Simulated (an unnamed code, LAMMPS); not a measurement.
## Amorphous 29Ga2O3-71GeO2 (mol %) (86 atoms): where an added charge goes

Does an extra electron or hole in amorphous 29Ga2O3-71GeO2 (mol %) (86 atoms) stay spread out, or do the atoms trap it?

Main program and level: unnamed code; Kohn-Sham DFT, RPBE, PAW (set soft_2), plane waves.

## (1) The structure

The cell holds 86 atoms: 14 Ga, 17 Ge and 55 O. Cell: a = 11.142 Å, b = 11.142 Å, c = 11.142 Å, α = 90.0°, β = 90.0°, γ = 90.0°. 86 atoms (14 Fe, 17 Ge, 55 O) placed at random at 3.54 g/cm³, melted at 5000 K for 10 ps at fixed volume with the Morse and Coulomb pair potential with partial charges (Pedone, Malavasi, Menziani, Cormack and Segre, J. Phys. Chem. B 110, 11780 (2006)). Quenched from 5000 K to 300 K at 100 K/ps and fixed volume, held 5 ps, then minimised at fixed cell. Then Fe was replaced by Ga and the cell scaled by 1.006 (the potential has no terms for the new elements, so the cell is a start for a DFT relaxation).

Limits known from the start: The quench rate of 100 K/ps far exceeds what a furnace or splat quench reaches, so expect more defects and frozen-in strain than in a real sample. The network of bonds at the start is that of the classical potential that made the cell, and needn't be the one that DFT or experiment would give. The Brillouin zone is sampled at Γ only, in a cell whose shortest periodic width is 11 Å.

## (2) Single point at the start

The forces at the start show how far the geometry lies from a minimum of this functional.

Contents of input.yaml:

```yaml
crystal:
  lattice:
    - [11.14215, 0.0, 0.0]
    - [0.0, 11.14215, 0.0]
    - [0.0, 0.0, 11.14215]
  atoms:
    - { symbol: Ga, position: [0.95911, 0.6622, 0.97939] }
    - { symbol: Ga, position: [0.66891, 0.9487, 0.11496] }
    - { symbol: Ga, position: [0.77538, 0.33057, 0.91073] }
    - { symbol: Ga, position: [0.42436, 0.7178, 0.7196] }
    - { symbol: Ga, position: [0.82181, 0.46937, 0.14733] }
    - { symbol: Ga, position: [0.12692, 0.90312, 0.97681] }
    - { symbol: Ga, position: [0.26574, 0.26676, 0.7335] }
    - { symbol: Ga, position: [0.16583, 0.72768, 0.75189] }
    - { symbol: Ga, position: [0.35924, 0.06074, 0.94636] }
    - { symbol: Ga, position: [0.8476, 0.90298, 0.87132] }
    - { symbol: Ga, position: [0.67918, 0.60984, 0.90918] }
    - { symbol: Ga, position: [0.61918, 0.06061, 0.84974] }
    - { symbol: Ga, position: [0.34974, 0.48794, 0.57419] }
    - { symbol: Ga, position: [0.03536, 0.42061, 0.92922] }
    - { symbol: Ge, position: [0.69312, 0.97162, 0.58495] }
    - { symbol: Ge, position: [0.57785, 0.22233, 0.12664] }
    - { symbol: Ge, position: [0.41812, 0.80132, 0.96952] }
    - { symbol: Ge, position: [0.61057, 0.68594, 0.48301] }
    - { symbol: Ge, position: [0.40926, 0.02134, 0.64907] }
    - { symbol: Ge, position: [0.91242, 0.80229, 0.21794] }
    - { symbol: Ge, position: [0.33554, 0.35451, 0.27057] }
    - { symbol: Ge, position: [0.03998, 0.31454, 0.25529] }
    - { symbol: Ge, position: [0.06316, 0.47606, 0.61741] }
    - { symbol: Ge, position: [0.13416, 0.01931, 0.60073] }
    - { symbol: Ge, position: [0.62389, 0.70467, 0.17778] }
    - { symbol: Ge, position: [0.05646, 0.15258, 0.86482] }
    - { symbol: Ge, position: [0.23855, 0.58934, 0.10864] }
    - { symbol: Ge, position: [0.9138, 0.06368, 0.38899] }
    - { symbol: Ge, position: [0.07378, 0.60928, 0.35642] }
    - { symbol: Ge, position: [0.59811, 0.35091, 0.71128] }
    - { symbol: Ge, position: [0.78389, 0.44143, 0.48114] }
    - { symbol: O, position: [0.97749, 0.01256, 0.88775] }
    - { symbol: O, position: [0.49114, 0.9433, 0.88802] }
    - { symbol: O, position: [0.67959, 0.36504, 0.57759] }
    - { symbol: O, position: [0.13765, 0.87882, 0.6624] }
    - { symbol: O, position: [0.78486, 0.43052, 0.32284] }
    - { symbol: O, position: [0.28316, 0.06098, 0.56737] }
    - { symbol: O, position: [0.7481, 0.95762, 0.73119] }
    - { symbol: O, position: [0.97997, 0.35319, 0.11512] }
    - { symbol: O, position: [0.97093, 0.72433, 0.34254] }
    - { symbol: O, position: [0.72941, 0.99416, 0.96855] }
    - { symbol: O, position: [0.50164, 0.15596, 0.00284] }
    - { symbol: O, position: [0.65312, 0.82982, 0.53026] }
    - { symbol: O, position: [0.18118, 0.07933, 0.94128] }
    - { symbol: O, position: [0.65604, 0.22972, 0.80075] }
    - { symbol: O, position: [0.69504, 0.31197, 0.06632] }
    - { symbol: O, position: [0.54592, 0.81197, 0.0897] }
    - { symbol: O, position: [0.72978, 0.58799, 0.49999] }
    - { symbol: O, position: [0.66211, 0.58518, 0.08917] }
    - { symbol: O, position: [0.15632, 0.30153, 0.86994] }
    - { symbol: O, position: [0.44201, 0.363, 0.6872] }
    - { symbol: O, position: [0.17761, 0.64252, 0.24372] }
    - { symbol: O, position: [0.10596, 0.58404, 0.50878] }
    - { symbol: O, position: [0.34871, 0.67552, 0.04691] }
    - { symbol: O, position: [0.561, 0.05309, 0.62596] }
    - { symbol: O, position: [0.30453, 0.45832, 0.15768] }
    - { symbol: O, position: [0.0535, 0.76962, 0.8759] }
    - { symbol: O, position: [0.93195, 0.25714, 0.87606] }
    - { symbol: O, position: [0.10793, 0.1293, 0.71342] }
    - { symbol: O, position: [0.28602, 0.61152, 0.68714] }
    - { symbol: O, position: [0.90188, 0.63048, 0.14372] }
    - { symbol: O, position: [0.78837, 0.0439, 0.48545] }
    - { symbol: O, position: [0.8047, 0.73696, 0.91097] }
    - { symbol: O, position: [0.6556, 0.45807, 0.8143] }
    - { symbol: O, position: [0.6363, 0.09235, 0.18893] }
    - { symbol: O, position: [0.04174, 0.52488, 0.76307] }
    - { symbol: O, position: [0.90289, 0.95219, 0.28136] }
    - { symbol: O, position: [0.52785, 0.69769, 0.86242] }
    - { symbol: O, position: [0.46617, 0.284, 0.21735] }
    - { symbol: O, position: [0.95469, 0.20181, 0.32316] }
    - { symbol: O, position: [0.31151, 0.91425, 0.03586] }
    - { symbol: O, position: [0.00506, 0.83567, 0.09304] }
    - { symbol: O, position: [0.75066, 0.80516, 0.18458] }
    - { symbol: O, position: [0.19418, 0.27994, 0.26488] }
    - { symbol: O, position: [0.49682, 0.62441, 0.57232] }
    - { symbol: O, position: [0.18987, 0.38144, 0.62333] }
    - { symbol: O, position: [0.58475, 0.68804, 0.32619] }
    - { symbol: O, position: [0.86046, 0.4881, 0.95236] }
    - { symbol: O, position: [0.04016, 0.46007, 0.31692] }
    - { symbol: O, position: [0.35231, 0.42405, 0.41032] }
    - { symbol: O, position: [0.37056, 0.11917, 0.77108] }
    - { symbol: O, position: [0.41711, 0.8694, 0.64518] }
    - { symbol: O, position: [0.9241, 0.42842, 0.55673] }
    - { symbol: O, position: [0.30364, 0.78972, 0.84672] }
    - { symbol: O, position: [0.11607, 0.56073, 0.01185] }
    - { symbol: O, position: [0.03219, 0.03583, 0.48801] }
kpoints:
  mp_grid: { grid: [1, 1, 1] }
hamiltonian:
  xc: rpbe
scf:
  occupations: { method: fixed }
output:
  forces: true
```

Command:

```bash
> dft run input.yaml --threads 4 --pin off --max-ram 8192MiB --backend cpu --events-out ev --progress --plain --runs-dir out
```

Numbers of over 12 decimals in the logs are rounded to 6 here.

Output:

```text
Engine: dft, x86_64-unknown-linux-gnu
Pseudopotentials: kind: paw
Pseudopotential: Ga, paw, valence charge 13, recommended cutoff 420 eV (normal), Ga.paw
Pseudopotential: Ge, paw, valence charge 14, recommended cutoff 420 eV (normal), Ge.paw
Pseudopotential: O, paw, valence charge 6, recommended cutoff 420 eV (normal), O.paw
[... 5 lines on functional and potentials left out ...]
Crystal: 86 atoms, lattice volume = 1383.270 Å³
Basis set: ecut = 420 eV, 27081 PW (Γ), exchange–correlation on 150×150×150 points (8 copies of the dense FFT grid, shifted against one another)
Bands: 461, of which v1, the nominal top of the filled ones, is band 375 counted from 1 (374 counted from 0)
Symmetry: 1 space group operations
Space group: P1 (ITA 1), of the structure as read, at distance tolerance 1.1e-4 Å
k-points: 1
[... 10 lines on functional and potentials left out ...]
Initial density: superposition of atomic densities (neutral atoms: chi_scale 0, normalization atom), corrected by the library's trained network
Initial wavefunctions: pseudopotential atomic-orbital guess
Functional: x = rpbe, c = pbe(β = 0.066725)
SCF iter   1: F=—  HF=-157447.394419 eV  |F-HF|=—  |Δ(HF+E_count)|=         —  Δρ=5.59e-3  dr2=4.34e-1  ethr=1.77e-3  ⟨swp⟩=5.0  Hψ=1540  notcnv=0  defer=84
preconditioner: auto → Resta (q_TF=auto, 2.464 Å⁻¹)  ε∞=3.1  [insulator: Δε(μ)=0.879 eV  Ē_g=18.904 eV  n_scr=364 (ndim 8)  ℏωp=27.3 eV  f_vac=0.275  ε∞_Penn≈3.1  vacuum switching on, ρ_ref=2.6e-2 e/Å³]
SCF iter   2: F=—  HF=-157447.301311 eV  |F-HF|=—  |Δ(HF+E_count)|=   9.31e-2  Δρ=2.81e-3  dr2=5.30e-2  ethr=5.79e-5  ⟨swp⟩=2.0  Hψ=741  notcnv=0  defer=84
SCF iter   3: F=—  HF=-157447.296640 eV  |F-HF|=—  |Δ(HF+E_count)|=   4.67e-3  Δρ=1.20e-3  dr2=1.50e-2  ethr=7.06e-6  ⟨swp⟩=3.0  Hψ=653  notcnv=0  defer=84
SCF iter   4: F=—  HF=-157447.297055 eV  |F-HF|=—  |Δ(HF+E_count)|=   4.15e-4  Δρ=5.14e-4  dr2=3.24e-3  ethr=2.00e-6  ⟨swp⟩=2.0  Hψ=652  notcnv=0  defer=84
SCF iter   5: F=—  HF=-157447.296901 eV  |F-HF|=—  |Δ(HF+E_count)|=   1.54e-4  Δρ=1.54e-4  dr2=2.74e-4  ethr=4.31e-7  ⟨swp⟩=2.0  Hψ=657  notcnv=0  defer=84
SCF iter   6: F=—  HF=-157447.297018 eV  |F-HF|=—  |Δ(HF+E_count)|=   1.17e-4  Δρ=8.09e-5  dr2=7.68e-5  ethr=3.66e-8  ⟨swp⟩=2.0  Hψ=657  notcnv=0  defer=81
SCF iter   7: F=—  HF=-157447.295061 eV  |F-HF|=—  |Δ(HF+E_count)|=   1.96e-3  Δρ=2.86e-5  dr2=9.42e-6  ethr=1.02e-8  ⟨swp⟩=2.0  Hψ=732  notcnv=0  defer=81
SCF iter   8: F=—  HF=-157447.295067 eV  |F-HF|=—  |Δ(HF+E_count)|=   6.06e-6  Δρ=1.26e-5  dr2=2.15e-6  ethr=1.26e-9  ⟨swp⟩=2.0  Hψ=721  notcnv=0  defer=81
SCF iter   9: F=—  HF=-157447.295068 eV  |F-HF|=—  |Δ(HF+E_count)|=   9.61e-7  Δρ=4.52e-6  dr2=2.54e-7  ethr=2.86e-10  ⟨swp⟩=2.0  Hψ=670  notcnv=0  defer=81
SCF iter  10: F=-157447.295068 eV  HF=-157447.295068 eV  |F-HF|=5.88e-9  |Δ(HF+E_count)|=   8.38e-8  Δρ=2.09e-6  dr2=5.06e-8  ethr=1.33e-11  ⟨swp⟩=4.0  Hψ=1378  notcnv=0
SCF 1 converged in 10 iterations: F = -157447.295068 eV  dr2 = 5.06e-8
  greatest PAW one-centre occupation: 0.999 electrons in one spin orbital (limit 2), on the Ge atom at site 25 (counted from 0), in its partial waves of l = 2
SCF converged after 10 iterations
Free energy (F): -157447.295068 eV
Harris-Foulkes:  -157447.295068 eV  (|F-HF|=5.88e-9)
Internal energy: -157447.295068 eV  (E = F + TS)
E sigma→0 (E₀):  -157447.295068 eV
Fermi energy:    3.540031 eV
--- Per-component energies (eV) ---
  E_band       = -6497.618669
  E_kinetic    = 13092.040293
  E_local      = -125344.859226  (includes V_loc(G=0)·N_el)
  E_nonlocal   = 15888.192729
  E_hartree    = 55124.748818
  E_xc         = -6237.223566
  E_vxc        = -6975.458082  (∫ρ·V_xc dr)
  E_paw        = -71386.479350  (= ΣΔE_a)
  E_vpaw       = -13407.154054  (= ΣTr[D̂ρ^β])
  E_aug_tail   = 0.136518  (compensation charges beyond the density's cutoff)
  E_ewald      = -38577.872327
  E_core_change = -5.978957  (= ΣΔE_core)
  E_smearing   = -0.000000  (= −TS)
  E_closure    = -0.000000  (closes the sum)
  Σ components = -157447.295068   (vs F -157447.295068, Δ=0.00e0)
--- Forces (eV/Å), atoms counted from 1 ---
  atom   1  Ga    -0.04913347     0.83240239     1.26522642
  atom   2  Ga    -0.44470041     0.38034355     0.06004102
  atom   3  Ga    -0.48225395    -0.16755149    -0.14217398
  atom   4  Ga    -0.21816684     0.58080507    -0.08235515
  atom   5  Ga     1.02739664     0.29508981     1.04777339
  atom   6  Ga    -0.14751820     0.56285107     0.04146342
  atom   7  Ga    -0.86306858    -0.19362092     0.16989098
  atom   8  Ga     0.66191044     0.99784616    -0.06503116
  atom   9  Ga     0.75381192    -0.53490951     0.11481825
  atom  10  Ga    -0.67693917     0.48484900    -0.22510432
  atom  11  Ga    -0.92103010     0.70804626    -0.30542458
  atom  12  Ga    -0.27080135    -0.65247174     0.55846849
  atom  13  Ga    -0.02842887    -0.30953723    -0.79152630
  atom  14  Ga     0.58422292    -0.46716485    -0.40591720
[...]
atom  85  O     -1.63000892    -0.72690802    -1.69803625
  atom  86  O      0.21592133    -0.01995556    -0.45947961
  max |Σ_I F_I| component: 7.06e-5 eV/Å
```

Wall time 13 s (4 threads of Intel Xeon Platinum 8259CL at 2.50GHz (Skylake/Cascade Lake), shared host); peak memory 2 GiB.

Reading the cycles: dr2 is the Hartree energy of the density residual (eV), the measure of convergence; HF is the Harris–Foulkes estimate of the energy, which meets the free energy F at convergence.

The r.m.s. force at the start is 0.87 eV/Å.

## (3) Relaxation

The atoms are relaxed in the fixed cell, aiming at the force tolerance of the input.

Contents of input.yaml:

```yaml
crystal:
  lattice:
    - [11.14215, 0.0, 0.0]
    - [0.0, 11.14215, 0.0]
    - [0.0, 0.0, 11.14215]
  atoms:
    [... the 86 atom lines of step 2 ...]
kpoints:
  mp_grid: { grid: [1, 1, 1] }
hamiltonian:
  xc: rpbe
scf:
  occupations: { method: fixed }
output:
  forces: true
relax:
  f_tol: 0.05
  max_steps: 120
```

Output:

```text
[...]
Crystal: 86 atoms, lattice volume = 1383.270 Å³
Basis set: ecut = 420 eV, 27081 PW (Γ), exchange–correlation on 150×150×150 points (8 copies of the dense FFT grid, shifted against one another)
Bands: 461, of which v1, the nominal top of the filled ones, is band 375 counted from 1 (374 counted from 0)
Symmetry: 1 space group operations
[...]
k-points: 1
[...]
SCF iter   1: F=—  HF=-157447.394419 eV  |F-HF|=—  |Δ(HF+E_count)|=         —  Δρ=5.59e-3  dr2=4.34e-1  ethr=1.77e-3  ⟨swp⟩=5.0  Hψ=1540  notcnv=0  defer=84
[...]
SCF iter   6: F=—  HF=-157447.295042 eV  |F-HF|=—  |Δ(HF+E_count)|=   1.21e-4  Δρ=8.09e-5  dr2=7.67e-5  ethr=3.65e-8  ⟨swp⟩=2.0  Hψ=657  notcnv=0  defer=84
SCF iter   7: F=-157447.295063 eV  HF=-157447.295061 eV  |F-HF|=2.59e-6  |Δ(HF+E_count)|=   1.90e-5  Δρ=2.85e-5  dr2=9.46e-6  ethr=8.33e-9  ⟨swp⟩=4.0  Hψ=1268  notcnv=0
SCF 1 converged in 7 iterations: F = -157447.295063 eV  dr2 = 9.46e-6
[...]
relax step   1: F+E_penalty+E_count = -157447.29506318 eV  Δ(F+E_penalty+E_count) = +0.000e0 eV  max|allowed force component| = 2.535e0 eV/Å  Δτ_max = 0.0000 Å  (7 SCF iters, dr2 threshold 6.25e-5 eV, accepted)
[...]
relax step   2: F+E_penalty+E_count = -157451.34024322 eV  Δ(F+E_penalty+E_count) = -4.045e0 eV  max|allowed force component| = 1.286e0 eV/Å  Δτ_max = 0.1647 Å  (7 SCF iters, dr2 threshold 1.00e-4 eV, accepted)
[...]
relax step   3: F+E_penalty+E_count = -157453.64038742 eV  Δ(F+E_penalty+E_count) = -2.300e0 eV  max|allowed force component| = 6.205e-1 eV/Å  Δτ_max = 0.1964 Å  (8 SCF iters, dr2 threshold 1.00e-4 eV, accepted)
relax step   4: F+E_penalty+E_count = -157454.53394578 eV  Δ(F+E_penalty+E_count) = -8.936e-1 eV  max|allowed force component| = 4.124e-1 eV/Å  Δτ_max = 0.2000 Å  (8 SCF iters, dr2 threshold 8.96e-5 eV, accepted)
relax step   5: F+E_penalty+E_count = -157455.01381257 eV  Δ(F+E_penalty+E_count) = -4.799e-1 eV  max|allowed force component| = 4.694e-1 eV/Å  Δτ_max = 0.1991 Å  (8 SCF iters, dr2 threshold 3.96e-5 eV, accepted)
relax step   6: F+E_penalty+E_count = -157455.28949400 eV  Δ(F+E_penalty+E_count) = -2.757e-1 eV  max|allowed force component| = 4.253e-1 eV/Å  Δτ_max = 0.2000 Å  (8 SCF iters, dr2 threshold 9.73e-5 eV, accepted)
relax step   7: F+E_penalty+E_count = -157455.49377115 eV  Δ(F+E_penalty+E_count) = -2.043e-1 eV  max|allowed force component| = 6.202e-1 eV/Å  Δτ_max = 0.2000 Å  (7 SCF iters, dr2 threshold 1.00e-4 eV, accepted)
relax step   8: F+E_penalty+E_count = -157455.68307850 eV  Δ(F+E_penalty+E_count) = -1.893e-1 eV  max|allowed force component| = 4.684e-1 eV/Å  Δτ_max = 0.1948 Å  (7 SCF iters, dr2 threshold 1.00e-4 eV, accepted)
relax step   9: F+E_penalty+E_count = -157455.87639670 eV  Δ(F+E_penalty+E_count) = -1.933e-1 eV  max|allowed force component| = 2.746e-1 eV/Å  Δτ_max = 0.2000 Å  (7 SCF iters, dr2 threshold 1.00e-4 eV, accepted)
relax step  10: F+E_penalty+E_count = -157455.92502214 eV  Δ(F+E_penalty+E_count) = -4.863e-2 eV  max|allowed force component| = 2.495e-1 eV/Å  Δτ_max = 0.1264 Å  (7 SCF iters, dr2 threshold 2.59e-5 eV, accepted)
relax step  11: F+E_penalty+E_count = -157456.01990725 eV  Δ(F+E_penalty+E_count) = -9.489e-2 eV  max|allowed force component| = 2.145e-1 eV/Å  Δτ_max = 0.2000 Å  (7 SCF iters, dr2 threshold 2.14e-5 eV, accepted)
relax step  12: F+E_penalty+E_count = -157456.09069924 eV  Δ(F+E_penalty+E_count) = -7.079e-2 eV  max|allowed force component| = 3.008e-1 eV/Å  Δτ_max = 0.2000 Å  (7 SCF iters, dr2 threshold 3.40e-5 eV, accepted)
relax step  13: F+E_penalty+E_count = -157456.15273835 eV  Δ(F+E_penalty+E_count) = -6.204e-2 eV  max|allowed force component| = 2.923e-1 eV/Å  Δτ_max = 0.1953 Å  (7 SCF iters, dr2 threshold 6.69e-5 eV, accepted)
relax step  14: F+E_penalty+E_count = -157456.21804739 eV  Δ(F+E_penalty+E_count) = -6.531e-2 eV  max|allowed force component| = 2.934e-1 eV/Å  Δτ_max = 0.1961 Å  (7 SCF iters, dr2 threshold 8.07e-5 eV, accepted)
relax step  15: F+E_penalty+E_count = -157456.36676670 eV  Δ(F+E_penalty+E_count) = -1.487e-1 eV  max|allowed force component| = 2.725e-1 eV/Å  Δτ_max = 0.2000 Å  (8 SCF iters, dr2 threshold 8.13e-5 eV, accepted)
relax step  16: F+E_penalty+E_count = -157456.42007153 eV  Δ(F+E_penalty+E_count) = -5.330e-2 eV  max|allowed force component| = 3.340e-1 eV/Å  Δτ_max = 0.0748 Å  (7 SCF iters, dr2 threshold 6.41e-5 eV, accepted)
relax step  17: F+E_penalty+E_count = -157456.52375648 eV  Δ(F+E_penalty+E_count) = -1.037e-1 eV  max|allowed force component| = 2.112e-1 eV/Å  Δτ_max = 0.2000 Å  (7 SCF iters, dr2 threshold 9.63e-5 eV, accepted)
relax step  18: F+E_penalty+E_count = -157456.53462916 eV  Δ(F+E_penalty+E_count) = -1.087e-2 eV  max|allowed force component| = 1.653e-1 eV/Å  Δτ_max = 0.0500 Å  (6 SCF iters, dr2 threshold 1.78e-5 eV, accepted)
relax step  19: F+E_penalty+E_count = -157456.52065696 eV  Δ(F+E_penalty+E_count) = +1.397e-2 eV  max|allowed force component| = 2.079e-1 eV/Å  Δτ_max = 0.2000 Å  (8 SCF iters, dr2 threshold 1.09e-5 eV, rejected (line search))
relax step  20: F+E_penalty+E_count = -157456.54913311 eV  Δ(F+E_penalty+E_count) = -1.450e-2 eV  max|allowed force component| = 6.522e-2 eV/Å  Δτ_max = 0.0683 Å  (10 SCF iters, accepted)
relax step  21: F+E_penalty+E_count = -157456.54994661 eV  Δ(F+E_penalty+E_count) = -8.135e-4 eV  max|allowed force component| = 7.072e-2 eV/Å  Δτ_max = 0.0436 Å  (9 SCF iters, accepted)
[...]
relax step  22: F+E_penalty+E_count = -157456.55307445 eV  Δ(F+E_penalty+E_count) = -3.128e-3 eV  max|allowed force component| = 2.716e-2 eV/Å  Δτ_max = 0.0190 Å  (8 SCF iters, accepted)
SCF converged after 8 iterations
Free energy (F): -157456.553074 eV
[...]
Internal energy: -157456.553074 eV  (E = F + TS)
E sigma→0 (E₀):  -157456.553074 eV
Fermi energy:    3.018119 eV
[...]
Σ components = -157456.553074   (vs F -157456.553074, Δ=0.00e0)
--- Forces (eV/Å), atoms counted from 1 ---
  atom   1  Ga     0.00528212     0.01504986    -0.00734516
  atom   2  Ga    -0.00937849     0.02079526     0.01757257
  atom   3  Ga    -0.01205529    -0.01944649    -0.01542500
  atom   4  Ga    -0.00152316     0.00274605    -0.01332692
[...]
atom  86  O      0.00120552     0.00555454    -0.01059111
  max |Σ_I F_I| component: 8.75e-5 eV/Å
--- Relaxed structure (22 steps of the walk, 21 accepted, 0 SCFs on fresh bases) ---
  F+E_penalty+E_count = -157456.55307445 eV   max|allowed force component| = 2.716e-2 eV/Å
  atoms:
    - { symbol: Ga, position: [0.963813, 0.675258, 1.007074] }
    - { symbol: Ga, position: [0.644386, 0.956643, 0.103766] }
    - { symbol: Ga, position: [0.777428, 0.307603, 0.935711] }
    - { symbol: Ga, position: [0.439209, 0.730503, 0.701024] }
[...]
- { symbol: O, position: [0.040377, -0.027321, 0.485717] }
```

The job ended after 3.7 min (4 threads; peak memory 2 GiB; 14 min of CPU time).

The relaxation converged after 22 steps, 9.26 eV below its start, with a largest force component of 0.027 eV/Å.

(Continued in part 2 of 4.)

[Logs are printed without paths, hosts, clocks, repeated set-up lines and the standing remarks that a program may print on its own settings, such as how far it seeks lower states.]

[Hosts, paths, dates, database ids (printed as entryN), source tags and the programs' standing remarks are cut or masked in the printed files.]
